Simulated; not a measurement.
### Te2Pd (P-3m1): coupling and resistivity against added charge

It takes space group P-3m1 (No. 164, trigonal). Conventional cell: a = 4.047 Å, b = 4.047 Å, c = 5.060 Å, α = 90.00°, β = 90.00°, γ = 120.00°. Nearest to Te lie 3 Pd at 2.70 Å. Nearest to Pd lie 6 Te at 2.70 Å. Farther neighbours and most contacts between anions are not listed.

* method: DFT PBEsol, scalar-relativistic, plane waves, PAW; PAW set soft_1
* program: unnamed code
* settings of one run: cutoff 420 eV, 6×6×4 k-mesh, Methfessel-Paxton occupations, smearing width 0.2 eV, 12×12×8 scattering mesh, 3×3×2 q-mesh, PAW set soft 1
* cost: 7 runs, 42 min in all on 4 threads of Arm Neoverse V2, shared host (the runs of this entry)
* notes: The program’s warnings: eigensolver not converged and phonon interpolation lacks quadrupole term. The resistivity is not converged: the component that moves most changes by 65 % between the two finest meshes at 300 K. The Sommerfeld coefficient follows from γ = (π²/3) k_B² N(E_F)(1 + λ) with both spins counted, 4.69 with the factor and 3.24 without (mJ/(mol K²), run with q 3×3×2, k 6×6×4, scattering 12×12×8). The cell is held at the neutral lattice, and the background stands in for dopants, which would also scatter. In the run quoted no mode is imaginary at the wavevectors of the 3×3×2 mesh; wavevectors off that mesh are interpolated. Only scattering by harmonic phonons counts; impurities, grain boundaries and thermal expansion are left out.
* run: PBEsol, q 3×3×2, k 6×6×4, scattering 12×12×8
* coupling constant λ: 0.446
* log mean phonon energy ħω_log: 10.8 meV
* states at the Fermi level: 0.688 states/eV/spin/cell
* resistivity at 300 K: 16.4, 16.4, 17.4 μΩ cm (xx, yy, zz)
* Drude plasma energy: 5.75, 5.75, 5.65 eV (xx, yy, zz)
* resistivity times mean free path: 13.3, 13.3, 12.7 × 10⁻¹⁶ Ω m² (xx, yy, zz)
* Hall coefficient at 300 K: -22, -22, -20 (field along x, y, z) × 10⁻¹¹ m³/C
* change between its two finest scattering meshes: λ 8 %, resistivity at 300 K 65 %
* time of that run: 13 min
* -0.3 electrons a cell: N(E_F), λ, ρ(300 K): 0.531 states/eV a spin, 0.377, 16.4 μΩ cm
* +0 electrons a cell: N(E_F), λ, ρ(300 K): 0.688 states/eV a spin, 0.446, 16.8 μΩ cm
* +0.3 electrons a cell: N(E_F), λ, ρ(300 K): 0.876 states/eV a spin, 0.567, 17.7 μΩ cm

Over the 3 runs that ended, ρ(300 K) of Te2Pd (P-3m1) spans 16.4 to 17.7 μΩ cm and λ 0.377 to 0.567; the run with 0.3 electrons added a cell on a uniform background lies farthest from the median resistivity of 16.8 (+6 %). Spin-disorder or residual scattering, left out here, can add to the phonon part.

[Hosts, paths, dates, database ids (printed as entryN), source tags and the programs' standing remarks are cut or masked in the printed files.]
